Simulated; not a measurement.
# GaP (P6_3mc): a many-body input that goes wrong, and its mend

What is wrong with this input for GaP (P6_3mc)?

Main program and level: unnamed code; G0W0 on r2SCAN, plane waves, PAW; PAW set soft_1.

## 1. Set-up

The structure is hexagonal, space group P6_3mc (No. 186). Conventional cell: a = 3.842 Å, b = 3.842 Å, c = 6.333 Å, α = 90.00°, β = 90.00°, γ = 120.00°. Ga has 4 P at 2.36 to 2.37 Å nearest. P has 4 Ga at 2.36 to 2.37 Å nearest. Farther neighbours are not listed.

The cell and positions are those that the Materials Project relaxed with its own functionals (PBE, PBE+U or r2SCAN), kept fixed. This is not the form that GaP usually takes at ambient conditions.

## 2. First try

The input, input.yaml:

```yaml
crystal:
  lattice:
    - [3.8417188846, 0.0, 0.0]
    - [-1.9208594423, 3.3270261483, 0.0]
    - [0.0, 0.0, 6.33293273]
  atoms:
    - { symbol: Ga, position: [0.66666667, 0.33333333, 0.50005449] }
    - { symbol: Ga, position: [0.33333333, 0.66666667, 5.449e-05] }
    - { symbol: P, position: [0.66666667, 0.33333333, 0.87394551] }
    - { symbol: P, position: [0.33333333, 0.66666667, 0.37394551] }
kpoints:
  mp_grid: { grid: [2, 2, 2] }
hamiltonian:
  xc: r2scan
  pseudopotentials: { kind: paw, paw: { folder: soft_1 } }
scf:
  occupations: { method: fixed }
gw:
  n_empty_bands: 131
  ecut_chi: 80
  qp_bands: [v2, c2]
  qp_kpoints: band_edges
  screening: { model: contour_deformation }
```

Launch:

```sh
dft run input.yaml --threads 3 --pin off --max-ram 92160MiB --backend cuda --events-out ev --progress --plain --runs-dir out --devices 1 --max-vram 13GiB
```

Numbers of over 12 decimals in the logs are rounded to 6 here.

The program printed:

```text
GPUs: using 1 of 1 available (devices: 1).
Engine: dft, x86_64-unknown-linux-gnu
Pseudopotentials: kind: paw
Pseudopotential: Ga, paw, valence charge 13, recommended cutoff 500 eV (meta_gga), soft_1/Ga.paw
Pseudopotential: P, paw, valence charge 5, recommended cutoff 500 eV (meta_gga), soft_1/P.paw
Functional definition: r2SCAN
  parameter k0 = 0.174
  parameter k1 = 0.065
  parameter a1 = 4.9479
  exchange = r2scan_x(k0 = k0, k1 = k1, a1 = a1)
  correlation = r2scan_c
device memory: the entry about to start is reckoned to put 1.9 GiB on a device that reports 46.6 GiB free (of which the cap on the GPU budget leaves the run 13.0 GiB)
GPU FFT provider: cuFFT
GPU libraries: cuBLAS 13.8.2, cuFFT 12.4.0, cuSOLVER 12.3.4
Crystal: 4 atoms, lattice volume = 80.944 Å³
Basis set: ecut = 500 eV, 2033 PW (Γ), exchange–correlation on 120×120×192 points (64 copies of the dense FFT grid, shifted against one another)
Bands: 22, of which v1, the nominal top of the filled ones, is band 18 counted from 1 (17 counted from 0)
Symmetry: 12 space group operations
Space group: P63mc (ITA 186), of the structure as read, at distance tolerance 4.3e-5 Å
k-points: 4 of 8
Non-local potential: Ga, projectors of the file, l = 0: 2, l = 1: 2, l = 2: 3, l = 3: 1
Non-local potential: P, projectors of the file, l = 0: 2, l = 1: 2, l = 2: 1
PAW form: soft (Blöchl's): semilocal exchange-correlation on the pseudo side does not see the compensation charge
PAW frozen core: Ga, regenerated for the run's functional (the file was generated under x = pbe(κ = 0.804, μ = 0.219515), c = pbe(β = 0.066725))
PAW frozen core: P, regenerated for the run's functional (the file was generated under x = pbe(κ = 0.804, μ = 0.219515), c = pbe(β = 0.066725))
PAW one-centre angular grid: Ga, 590 points (default); XC on 160 Gauss nodes
PAW one-centre angular grid: P, 302 points (default); XC on 160 Gauss nodes
Initial density: superposition of atomic densities (chi_scale 0.1, normalization cell, long waves kept (reshape's long-wave potential 0.00 eV rms))
Initial wavefunctions: pseudopotential atomic-orbital guess
GPU buffer pool allocated for 43200 grid points (all kernels)
GPU transforms: local potential and band sums: pruned to the plane-wave sphere, on 30×30×48
Functional: x = r2scan, c = r2scan; τ floored in thin density (d = 2e-4 eV/Å³)
SCF iter   1: F=—  HF=-9098.805172 eV  |F-HF|=—  |Δ(HF+E_count)|=         —  Δρ=5.82e-2  dr2=2.08e0  dr2_τ=5.25e-2  ethr=3.10e-3  ⟨swp⟩=5.0  Hψ=368  notcnv=0  defer=8
preconditioner: auto → Resta (q_TF=auto, 2.384 Å⁻¹)  ε∞=4.2  [insulator: Δε(μ)=1.815 eV  Ē_g=13.834 eV  n_scr=22 (ndim 8)  ℏωp=24.8 eV  f_vac=0.000  ε∞_Penn≈4.2]
SCF iter   2: F=—  HF=-9098.676343 eV  |F-HF|=—  |Δ(HF+E_count)|=   1.29e-1  Δρ=3.33e-2  dr2=6.66e-1  dr2_τ=2.91e-3  ethr=3.10e-3  ⟨swp⟩=2.0  Hψ=135  notcnv=0  defer=8
SCF iter   3: F=—  HF=-9098.710606 eV  |F-HF|=—  |Δ(HF+E_count)|=   3.43e-2  Δρ=3.98e-3  dr2=2.05e-2  dr2_τ=3.80e-4  ethr=1.85e-3  ⟨swp⟩=2.0  Hψ=112  notcnv=0  defer=8
SCF iter   4: F=—  HF=-9098.711686 eV  |F-HF|=—  |Δ(HF+E_count)|=   1.08e-3  Δρ=1.42e-3  dr2=1.39e-3  dr2_τ=2.08e-5  ethr=5.70e-5  ⟨swp⟩=3.2  Hψ=144  notcnv=0  defer=8
SCF iter   5: F=—  HF=-9098.712435 eV  |F-HF|=—  |Δ(HF+E_count)|=   7.49e-4  Δρ=1.90e-4  dr2=2.40e-5  dr2_τ=6.06e-7  ethr=3.86e-6  ⟨swp⟩=3.0  Hψ=168  notcnv=0  defer=8
SCF iter   6: F=—  HF=-9098.712466 eV  |F-HF|=—  |Δ(HF+E_count)|=   3.12e-5  Δρ=8.86e-5  dr2=4.97e-6  dr2_τ=9.27e-8  ethr=6.67e-8  ⟨swp⟩=2.0  Hψ=160  notcnv=0  defer=2
SCF iter   7: F=—  HF=-9098.712456 eV  |F-HF|=—  |Δ(HF+E_count)|=   1.01e-5  Δρ=5.73e-5  dr2=2.00e-6  dr2_τ=2.32e-8  ethr=1.38e-8  ⟨swp⟩=2.0  Hψ=160  notcnv=0  defer=2
SCF iter   8: F=-9098.712457 eV  HF=-9098.712457 eV  |F-HF|=2.08e-8  |Δ(HF+E_count)|=   1.24e-6  Δρ=8.47e-6  dr2=6.80e-8  dr2_τ=7.53e-10  ethr=2.78e-10  ⟨swp⟩=5.0  Hψ=431  notcnv=0
SCF 1 converged in 8 iterations: F = -9098.712457 eV  dr2 = 6.80e-8
[...]
concurrent solve slots: 2 of 3 are kept, ahead of what memory takes: no pass of the eigensolver takes more rounds on 2
device memory: the entry about to start is reckoned to put 1.8 GiB on a device that reports 47.0 GiB free (of which the cap on the GPU budget leaves the run 13.0 GiB)
NSCF: frozen V_eff on 4 k-points
[...]
concurrent solve slots: 2 of 3 are kept, ahead of what memory takes: no pass of the eigensolver takes more rounds on 2
device memory: the entry about to start is reckoned to put 1.6 GiB on a device that reports 47.0 GiB free (of which the cap on the GPU budget leaves the run 13.0 GiB)
NSCF: frozen V_eff on 4 k-points
G₀W₀ screening: q 1/4
[... further progress lines ...]
device memory: the entry about to start is reckoned to put 0.6 GiB on a device that reports 46.8 GiB free (of which the cap on the GPU budget leaves the run 13.0 GiB)
NSCF: frozen V_eff on 1 k-points
device memory: the entry about to start is reckoned to put 0.6 GiB on a device that reports 46.8 GiB free (of which the cap on the GPU budget leaves the run 13.0 GiB)
NSCF: frozen V_eff on 1 k-points
SCF converged after 8 iterations
Free energy (F): -9098.712457 eV
Harris-Foulkes:  -9098.712457 eV  (|F-HF|=2.08e-8)
Internal energy: -9098.712457 eV  (E = F + TS)
E sigma→0 (E₀):  -9098.712457 eV
Fermi energy:    7.150612 eV
--- Per-component energies (eV) ---
  E_band       = -131.650149
  E_kinetic    = 364.977956
  E_local      = -3365.847652  (includes V_loc(G=0)·N_el)
  E_nonlocal   = -115.402677
  E_hartree    = 2044.233054
  E_xc         = -251.809466
  E_vxc        = -246.475341  (∫ρ·V_xc dr)
  E_paw        = -5150.439563  (= ΣΔE_a)
  E_vpaw       = -868.957605  (= ΣTr[D̂ρ^β])
  E_aug_tail   = 0.000064  (compensation charges beyond the density's cutoff)
  E_vtau       = 11.594698  (kinetic-family band-sum trace: ∫τ·v_τ [+ j·A + Jᵃ·Aᵃ] dr)
  E_ewald      = -2622.936358
  E_core_change = -1.487815  (= ΣΔE_core)
  E_smearing   = -0.000000  (= −TS)
  E_closure    = 0.000000  (closes the sum)
  Σ components = -9098.712457   (vs F -9098.712457, Δ=0.00e0)
--- Band table (eV) ---
  k-point 0: bands = [... 14 lower, 5.8218, 6.9936, 7.1506, 7.1506, 8.8330, 9.5148, 10.9829, 10.9829]
  k-point 1: bands = [... 14 lower, 6.3972, 6.3972, 6.3972, 6.3972, 9.6327, 9.6327, 11.7985, 11.7985]
  k-point 2: bands = [... 14 lower, 2.7609, 4.2381, 4.5750, 5.8690, 8.8488, 10.3707, 11.1593, 11.9919]
  k-point 3: bands = [... 14 lower, 4.8765, 4.8765, 4.9175, 4.9175, 9.0503, 9.0503, 10.4015, 10.4015]
--- G₀W₀: contour deformation, 6 samples at zero and on the imaginary axis and 1 off it, 8 q-points, 131 empty bands' worth ---
  eigenvalues of the whole cell's RPA ε∞ on this k-mesh (on a slab, of 1 + 4πα/V) = 14.0282, 24.4526, 24.4526; static W/v taken at q = 0 is 0.038468
  bands read: the sum over 149 bands ends inside a degenerate multiplet in 2 slots, whose members it reads at an even weight; the widest, k=1: bands 147 to 150 (counted from 1) at 3/4 each
  gw.qp_kpoints: band_edges: 4 of 4 stored k-points solved, in 1 pass; an edge of the gap read off the rows below is read off those points alone
    ik  band        ε_KS         Σx   Σc(E_QP)       V_xc       Z   E_QP_lin       E_QP  E_QP is
     0    17      7.1506   -18.2654     2.3492   -15.6773  0.7777     6.9112     6.9117  root
     0    18      7.1506   -18.2654     2.3492   -15.6773  0.7777     6.9112     6.9117  root
     0    19      8.8330    -8.1299    -4.6683   -13.0834  0.7888     9.1191     9.1183  root
     0    20      9.5148   -10.0412    -4.4786   -14.8344  0.7885     9.8304     9.8293  root
     1    17      6.3972   -17.9036     2.5904   -15.0534  0.7718     6.1367     6.1374  root
     1    18      6.3972   -17.9036     2.5904   -15.0534  0.7718     6.1367     6.1374  root
     1    19      9.6327    -7.9111    -4.8433   -13.0535  0.7826     9.9330     9.9318  root
     1    20      9.6327    -7.9111    -4.8433   -13.0535  0.7826     9.9330     9.9318  root
     2    17      4.5750   -15.3097     2.0113   -13.1157  0.7856     4.3889     4.3923  root
     2    18      5.8690   -17.3561     2.4553   -14.6507  0.7706     5.6177     5.6189  root
     2    19      8.8488    -6.7384    -4.3926   -11.2556  0.7967     8.9734     8.9733  root
     2    20     10.3707    -8.0160    -4.5987   -12.8743  0.7813    10.6308    10.6303  root
     3    17      4.9175   -16.9302     2.7427   -13.9212  0.7540     4.6521     4.6511  root
     3    18      4.9175   -16.9302     2.7427   -13.9212  0.7540     4.6521     4.6511  root
     3    19      9.0503    -7.7685    -4.1396   -12.0511  0.7986     9.1935     9.1932  root
     3    20      9.0503    -7.7685    -4.1396   -12.0511  0.7986     9.1935     9.1932  root
```

Run time: 10 s. Hardware: 1 × NVIDIA H100 80GB HBM3 (shared by 6 runs) with 3 threads of AMD EPYC 7R13 (Zen 3), shared host; peak memory 1.2 GiB; 6.5 s of CPU time.

Q: What is the fault?

The run ended normally, though the input holds a fault or crude settings.

The fault: G0W0 on a mesh far too coarse. So few points can't sample the density or the screening, and the band edges may lie elsewhere in the zone.

It printed a gap of 2.06 eV, which is an artefact of the settings.

## 3. A better input

G0W0 replaces the xc potential by the self-energy, built once from these orbitals. Only a window of levels is corrected, while the sums run over the empty bands that the input names. This step takes PAW set soft_1 files.

Edit input.yaml of step 2 so:

```diff
@@ -11,3 +11,3 @@
 kpoints:
-  mp_grid: { grid: [2, 2, 2] }
+  mp_grid: { grid: [6, 6, 4] }
 hamiltonian:
@@ -18,4 +18,4 @@
 gw:
-  n_empty_bands: 131
-  ecut_chi: 80
+  n_empty_bands: 241
+  ecut_chi: 120
   qp_bands: [v2, c2]
```

The program printed:

```text
GPUs: using 1 of 1 available (devices: 1).
[...]
GPU FFT provider: cuFFT
GPU libraries: cuBLAS 13.8.2, cuFFT 12.4.0, cuSOLVER 12.3.4
Crystal: 4 atoms, lattice volume = 80.944 Å³
Basis set: ecut = 500 eV, 2033 PW (Γ), exchange–correlation on 120×120×192 points (64 copies of the dense FFT grid, shifted against one another)
Bands: 22, of which v1, the nominal top of the filled ones, is band 18 counted from 1 (17 counted from 0)
[... 1 set-up line as in the run before ...]
[...]
k-points: 21 of 144 (time reversal used)
[...]
GPU buffer pool allocated for 43200 grid points (all kernels)
[...]
SCF iter   1: F=—  HF=-9100.929202 eV  |F-HF|=—  |Δ(HF+E_count)|=         —  Δρ=5.03e-2  dr2=1.36e0  dr2_τ=3.46e-2  ethr=3.10e-3  ⟨swp⟩=5.0  Hψ=1962  notcnv=0  defer=40
[...]
0    17      6.9940   -17.2038     1.2027   -15.6137  0.7777     6.6053     6.6066  root
     0    18      6.9940   -17.2038     1.2027   -15.6137  0.7777     6.6053     6.6066  root
     0    19      8.7318    -9.2411    -3.8232   -13.2498  0.7949     8.9176     8.9173  root
     0    20      9.3735   -10.5660    -4.0771   -14.8290  0.7895     9.5596     9.5593  root
     1    17      6.7527   -17.0569     1.2721   -15.3903  0.7770     6.3568     6.3582  root
     1    18      6.7527   -17.0569     1.2721   -15.3903  0.7770     6.3568     6.3582  root
     1    19      8.9390    -9.1465    -3.8762   -13.2139  0.7942     9.1306     9.1302  root
     1    20     10.1699    -9.8389    -4.2162   -14.2887  0.7846    10.4039    10.4033  root
[...]
20    17      5.1629   -16.3959     1.7241   -14.2551  0.7672     4.7441     4.7463  root
    20    18      5.1629   -16.3959     1.7241   -14.2551  0.7672     4.7441     4.7463  root
    20    19      9.8113    -8.3315    -4.0065   -12.5204  0.7922     9.9940     9.9937  root
    20    20      9.8113    -8.3315    -4.0065   -12.5204  0.7922     9.9940     9.9937  root
[key lines of the parts left out:]
SCF converged after 8 iterations
Free energy (F): -9100.929644 eV
Fermi energy:    6.993960 eV
```

Run time: 26 s. Hardware: 1 × NVIDIA H100 80GB HBM3 (shared by 6 runs) with 3 threads; peak memory 1.6 GiB; 41 s of CPU time.

This step gave:

| Property | Result |
| --- | --- |
| bands summed | 259 |
| RPA ε∞ on this mesh (eigenvalues) | 8.667, 9.367, 9.367 |
| plane waves in the screening matrix | 245 |
| q-points in the mesh | 144 |
| G0W0 gap on the mesh | 2.270 eV |
| k of the valence top | 0, 0, 0 |
| k of the conduction bottom | 0, -0.5, 0 |
| starting gap on the mesh | 1.738 eV |
| Z at the valence top | 0.7777 |
| Z at the conduction bottom | 0.7993 |
| least direct G0W0 gap on the computed points | 2.311 eV |

The gap on the mesh goes from 1.74 eV to 2.27 eV, a correction of +0.53 eV, though a band edge has moved to another state.

## 4. What came out

```json
{
 "first try": "converged after 10 s",
 "better run": "G0W0 gap on the mesh 2.27 eV (6×6×4 mesh, 241 empty bands, screening to 120 eV, PAW set soft_1 files)"
}
```

What this shows: The second run differs in: mesh, empty bands and screening cutoff (eV). Bands and cutoff are finite, so the gap is not at the basis limit. The miss can reach some tenths of an eV and take either sign; the mesh is an error of its own. The many-body steps are scalar-relativistic: spin-orbit coupling is not in them.

[Paths, hosts, dates, memory and timing lines, banners, echoed tables and standing remarks are left out of the program output.]

[Logs are printed without paths, hosts, clocks, repeated set-up lines and the standing remarks that a program may print on its own settings, such as how far it seeks lower states.]

[Runs of the session that timed out or met a known fault of the program may be left out.]

[Cells called generated may have been cut or substituted from an entry of the Crystallography Open Database or the Materials Project.]

[Hosts, paths, dates, database ids (printed as entryN), source tags and the programs' standing remarks are cut or masked in the printed files.]
